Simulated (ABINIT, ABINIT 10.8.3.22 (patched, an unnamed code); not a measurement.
# Quasiparticle gap of LiF (P6_3mc) in ABINIT

Aim: the G0W0 gap of LiF (P6_3mc) on LDA, step by step.

Main program and level: ABINIT 10.8.3.22 (patched build); LDA and many-body steps on it, plane waves.

### Step 1. Set-up

It takes space group P6_3mc (No. 186, hexagonal). Conventional cell: a = 3.061 Å, b = 3.061 Å, c = 4.807 Å, α = 90.00°, β = 90.00°, γ = 120.00°. Nearest to Li lie 4 F at 1.85 to 1.86 Å. F has 4 Li at 1.85 to 1.86 Å nearest. Farther neighbours and most contacts between anions are not listed.

The cell and positions are those that the Materials Project relaxed with its own functionals (PBE, PBE+U or r2SCAN), kept fixed. This is not the form that LiF usually takes at ambient conditions.

### Step 2. Ground state

This step: ABINIT 10.8.3.22 (patched build); DFT, LDA, plane waves, norm-conserving pseudopotentials.

The ground-state density comes first.

run.abi

```
acell 3*1.0 Angstrom
rprim 
  3.060939817494 -0.000000000024 0.000000000000
  -1.530469908727 2.650851641417 0.000000000000
  0.000000000000 0.000000000000 4.807324570000
ntypat 2
znucl 3 9
natom 4
typat 1 1 2 2
xred 
  0.333333333333 0.666666666667 0.381154260000
  0.666666666667 0.333333333333 0.881154260000
  0.333333333333 0.666666666667 0.993843740000
  0.666666666667 0.333333333333 0.493843740000
pp_dirpath "pseudos"
pseudos "Li.upf, F.upf"
ecut 36
ngkpt 6 6 4
nshiftk 1
shiftk 0 0 0
kptopt 1
chksymbreak 0
nband 16
occopt 1
tolvrs 1e-10
nstep 60
prtwf 0
optforces 0
optstress 0
indata_prefix "in"
outdata_prefix "out"
tmpdata_prefix "tmp"
```

Command:

```console
$ abinit run.abi > log
```

Numbers of over 12 decimals in the logs are rounded to 6 here.

What it wrote:

```text
.Version 10.8.3.22 of ABINIT. v10.8.2 released Aug 2026.

 Symmetries : space group P6_3 m c (#186); Bravais hP (primitive hexag.)
================================================================================
 Values of the parameters that define the memory need of the present run
     intxc =       0    ionmov =       0      iscf =       7    lmnmax =       5
     lnmax =       5     mgfft =      50  mpssoang =       3    mqgrid =    3001
     natom =       4  nloc_mem =       1    nspden =       1   nspinor =       1
    nsppol =       1      nsym =      12    n1xccc =    2501    ntypat =       2
    occopt =       1   xclevel =       1
-    mband =          16        mffmem =           1         mkmem =          21
       mpw =        2730          nfft =       51200          nkpt =          21
================================================================================
  Rough estimation (10% accuracy) of disk space for files :
================================================================================

--------------------------------------------------------------------------------
------------- Echo of variables that govern the present computation ------------
--------------------------------------------------------------------------------
 -outvars: echo values of preprocessed input variables --------
            acell      1.8897261259E+00  1.8897261259E+00  1.8897261259E+00 Bohr

      chksymbreak           0
             ecut      3.60000000E+01 Hartree
-          fftalg         112

              ixc       -1012
              kpt      0.00000000E+00  0.00000000E+00  0.00000000E+00
                       1.66666667E-01  0.00000000E+00  0.00000000E+00
                       3.33333333E-01  0.00000000E+00  0.00000000E+00
                       5.00000000E-01  0.00000000E+00  0.00000000E+00
                       1.66666667E-01  1.66666667E-01  0.00000000E+00
                       3.33333333E-01  1.66666667E-01  0.00000000E+00
                       3.33333333E-01  3.33333333E-01  0.00000000E+00
                       0.00000000E+00  0.00000000E+00  2.50000000E-01
                       1.66666667E-01  0.00000000E+00  2.50000000E-01
   [... 10 further rows ...]
                       3.33333333E-01  1.66666667E-01  5.00000000E-01
                       3.33333333E-01  3.33333333E-01  5.00000000E-01
         kptrlatt        6    0    0      0    6    0      0    0    4
          kptrlen      3.47060277E+01
P           mkmem          21
            natom           4
            nband          16
            ngfft          32      32      50
             nkpt          21
            nstep          60
             nsym          12
           ntypat           2
              occ      2.000000  2.000000  2.000000  2.000000  2.000000  2.000000
                       2.000000  2.000000  2.000000  2.000000  0.000000  0.000000
                       0.000000  0.000000  0.000000  0.000000
        optforces           0
        optstress           0
            prtwf           0
            rprim      3.0609398175E+00 -2.4000000000E-11  0.0000000000E+00
[...]
spgroup         186

           tolvrs      1.00000000E-10

             xred      3.3333333333E-01  6.6666666667E-01  3.8115426000E-01
[...]
znucl        3.00000    9.00000

================================================================================

 chkinp: Checking input parameters for consistency.

================================================================================
== DATASET  1 ==================================================================
-   mpi_nproc: 1, omp_nthreads: -1 (-1 if OMP is not activated)

--- !DatasetInfo
iteration_state: {dtset: 1, }
dimensions: {natom: 4, nkpt: 21, mband: 16, nsppol: 1, nspinor: 1, nspden: 1, mpw: 2730, }
cutoff_energies: {ecut:  36.0, pawecutdg:  -1.0, }
electrons: {nelect:   2.00000000E+01, charge:   0.00000000E+00, occopt:   1.00000000E+00, tsmear:   1.00000000E-02, }

 Real(R)+Recip(G) space primitive vectors, cartesian coordinates (Bohr,Bohr^-1):
 R(1)=  5.7843379  0.0000000  0.0000000  G(1)=  0.1728806  0.0998127  0.0000000
 R(2)= -2.8921690  5.0093836  0.0000000  G(2)=  0.0000000  0.1996254  0.0000000
 R(3)=  0.0000000  0.0000000  9.0845268  G(3)=  0.0000000  0.0000000  0.1100773
 Unit cell volume ucvol=  2.6323296E+02 bohr^3
 Angles (23,13,12)=  9.00000000E+01  9.00000000E+01  1.20000000E+02 degrees

 getcut: wavevector=  0.0000  0.0000  0.0000  ngfft=  32  32  50
         ecut(hartree)=     36.000   => boxcut(ratio)=   2.03775

--- Pseudopotential description ------------------------------------------------
- Li Generated using ONCVPSP code by D. R. Hamann
-  3.00000   3.00000  180309                  znucl, zion, pspdat
12 -1012 1 -1 1944                            pspcod,pspxc,lmax,lloc,mmax
     nproj     2     2     0
  pspatm : epsatm=    2.61415252
         --- l  ekb(1:nproj) -->
[...]
pspatm: atomic psp has been read  and splines computed

- F Generated using ONCVPSP code by D. R. Hamann
-  9.00000   7.00000  201202                  znucl, zion, pspdat
12 -1012 2 -1 824                             pspcod,pspxc,lmax,lloc,mmax
     nproj     2     2     1
  pspatm : epsatm=    4.94580260
         --- l  ekb(1:nproj) -->
[...]
2   -2.364936
 pspatm: atomic psp has been read  and splines computed

   3.02398205E+02                                ecore*ucvol(ha*bohr**3)
--------------------------------------------------------------------------------

_setup2: Arith. and geom. avg. npw (full set) are    2714.979    2714.968

================================================================================

--- !BeginCycle
iteration_state: {dtset: 1, }
solver: {iscf: 7, nstep: 60, nline: 4, wfoptalg: 0, }
tolerances: {tolvrs: 1.00E-10, }

     iter   Etot(hartree)      deltaE(h)  residm     vres2
 ETOT  1  -63.533237092190    -6.353E+01 8.383E-02 2.016E+02
 ETOT  2  -63.555154713673    -2.192E-02 7.345E-03 2.059E+02
 ETOT  3  -63.653691612650    -9.854E-02 3.367E-03 2.132E+00
 ETOT  4  -63.654606192579    -9.146E-04 4.671E-04 2.861E-03
 ETOT  5  -63.654606665932    -4.734E-07 3.372E-04 3.615E-04
 ETOT  6  -63.654606750669    -8.474E-08 5.229E-04 3.611E-06
 ETOT  7  -63.654606751186    -5.175E-10 1.309E-04 3.403E-07
 ETOT  8  -63.654606751295    -1.086E-10 5.393E-05 2.546E-09
 ETOT  9  -63.654606751297    -1.855E-12 1.241E-05 7.410E-11

 At SCF step    9       vres2   =  7.41E-11 < tolvrs=  1.00E-10 =>converged.

--- !ResultsGS
iteration_state: {dtset: 1, }
comment   : Summary of ground state results
lattice_vectors:
- [  5.7843379,  -0.0000000,   0.0000000, ]
- [ -2.8921690,   5.0093836,   0.0000000, ]
- [  0.0000000,   0.0000000,   9.0845268, ]
lattice_lengths: [   5.78434,    5.78434,    9.08453, ]
lattice_angles: [ 90.000,  90.000, 120.000, ] # degrees, (23, 13, 12)
lattice_volume:   2.6323296E+02
convergence: {deltae: -1.855E-12, res2:  7.410E-11, residm:  1.241E-05, diffor:  0.000E+00, }
etotal    :  -6.36546068E+01
entropy   :   0.00000000E+00
fermie    :  -1.01102758E-01
cartesian_stress_tensor: null
pressure_GPa: null
xred      :
- [  3.3333E-01,   6.6667E-01,   3.8115E-01, Li]
- [  6.6667E-01,   3.3333E-01,   8.8115E-01, Li]
- [  3.3333E-01,   6.6667E-01,   9.9384E-01,  F]
- [  6.6667E-01,   3.3333E-01,   4.9384E-01,  F]
cartesian_forces: null
force_length_stats: {min: null, max: null, mean: null, }

 Integrated electronic density in atomic spheres:
 ------------------------------------------------
 Atom  Sphere_radius  Integrated_density
[...]
4        2.00000          7.06302034
================================================================================

 ----iterations are completed or convergence reached----

 Mean square residual over all n,k,spin=   12.809E-08; max=  12.410E-06
 reduced coordinates (array xred) for    4 atoms
       0.333333333333      0.666666666667      0.381154260000
       0.666666666667      0.333333333333      0.881154260000
       0.333333333333      0.666666666667      0.993843740000
       0.666666666667      0.333333333333      0.493843740000
 rms dE/dt=  0.0000E+00; max dE/dt=  0.0000E+00; dE/dt below (all hartree)
    1       0.000000000000      0.000000000000      0.000000000000
    2       0.000000000000      0.000000000000      0.000000000000
    3       0.000000000000      0.000000000000      0.000000000000
    4       0.000000000000      0.000000000000      0.000000000000

 cartesian coordinates (angstrom) at end:
    1      1.333e-11     1.767234     1.832332
    2      1.530470     0.883617     4.235995
    3      1.333e-11     1.767234     4.777729
    4      1.530470     0.883617     2.374067
 length scales=  1.889726125908  1.889726125908  1.889726125908 bohr
              =  1.000000000000  1.000000000000  1.000000000000 angstroms
 prteigrs : about to open file out_EIG
 Fermi (or HOMO) energy (hartree) =  -0.10110   Average Vxc (hartree)=  -0.35315
 Eigenvalues (hartree) for nkpt=  21  k points:
 kpt#   1, nband= 16, wtk=  0.00694, kpt=  0.0000  0.0000  0.0000 (reduced coord)
  -1.54113   -1.53923   -0.79874   -0.78975   -0.18464   -0.11891   -0.11891   -0.10671
  -0.10671   -0.10110    0.17925    0.33405    0.45524    0.57215    0.57215    0.61217
 prteigrs : prtvol=0 or 1, do not print more k-points.

--- !EnergyTerms
iteration_state     : {dtset: 1, }
comment             : Components of total free energy in Hartree
kinetic             :  4.27873615363283E+01
hartree             :  1.92892086899822E+01
xc                  : -1.41115524779430E+01
Ewald energy        : -3.70533766713863E+01
psp_core            :  1.14878550845664E+00
local_psp           : -6.12394710923644E+01
non_local_psp       : -1.44755622443700E+01
total_energy        : -6.36546067512966E+01
total_energy_eV     : -1.73213009064556E+03
band_energy         : -1.09640228488401E+01

== END DATASET(S) ==============================================================
================================================================================

 -outvars: echo values of variables after computation  --------
           etotal     -6.3654606751E+01
            nband          16
             nkpt          21
          spgroup         186
 [... the other variables as echoed above ...]

 Calculation completed.
```

Run time: 36 s. Hardware: 1 MPI rank of Intel Xeon Platinum 8259CL at 2.50GHz (Skylake/Cascade Lake), shared host; peak memory 0.08 GiB.

This step gave:

| Item | Value |
| --- | --- |
| total energy | -1732.1301 eV |
| gap | 7.629 eV |
| k of the valence top | 0, 0, 0 |
| k of the conduction bottom | 0, 0, 0 |
| least direct gap | 7.629 eV |

The gap is direct, at Γ.

[end of part 1 of 3]

[Paths, hosts, dates, memory and timing lines, banners, echoed tables and standing remarks are left out of the program output.]

[Logs are printed without paths, hosts, clocks, repeated set-up lines and the standing remarks that a program may print on its own settings, such as how far it seeks lower states.]

[Runs of the session that timed out or met a known fault of the program may be left out.]

[Hosts, paths, dates, database ids (printed as entryN), source tags and the programs' standing remarks are cut or masked in the printed files.]

[G0W0 gaps are taken among the corrected bands and points alone; a level outside them can change the order at an edge.]

[Where the unnamed code stands beside ABINIT at settings called matched, ABINIT's density can come from a denser mesh and the files from another edition; pairs whose starting gaps differed by over 0.03 eV were left out, so agreement reads better than it is.]
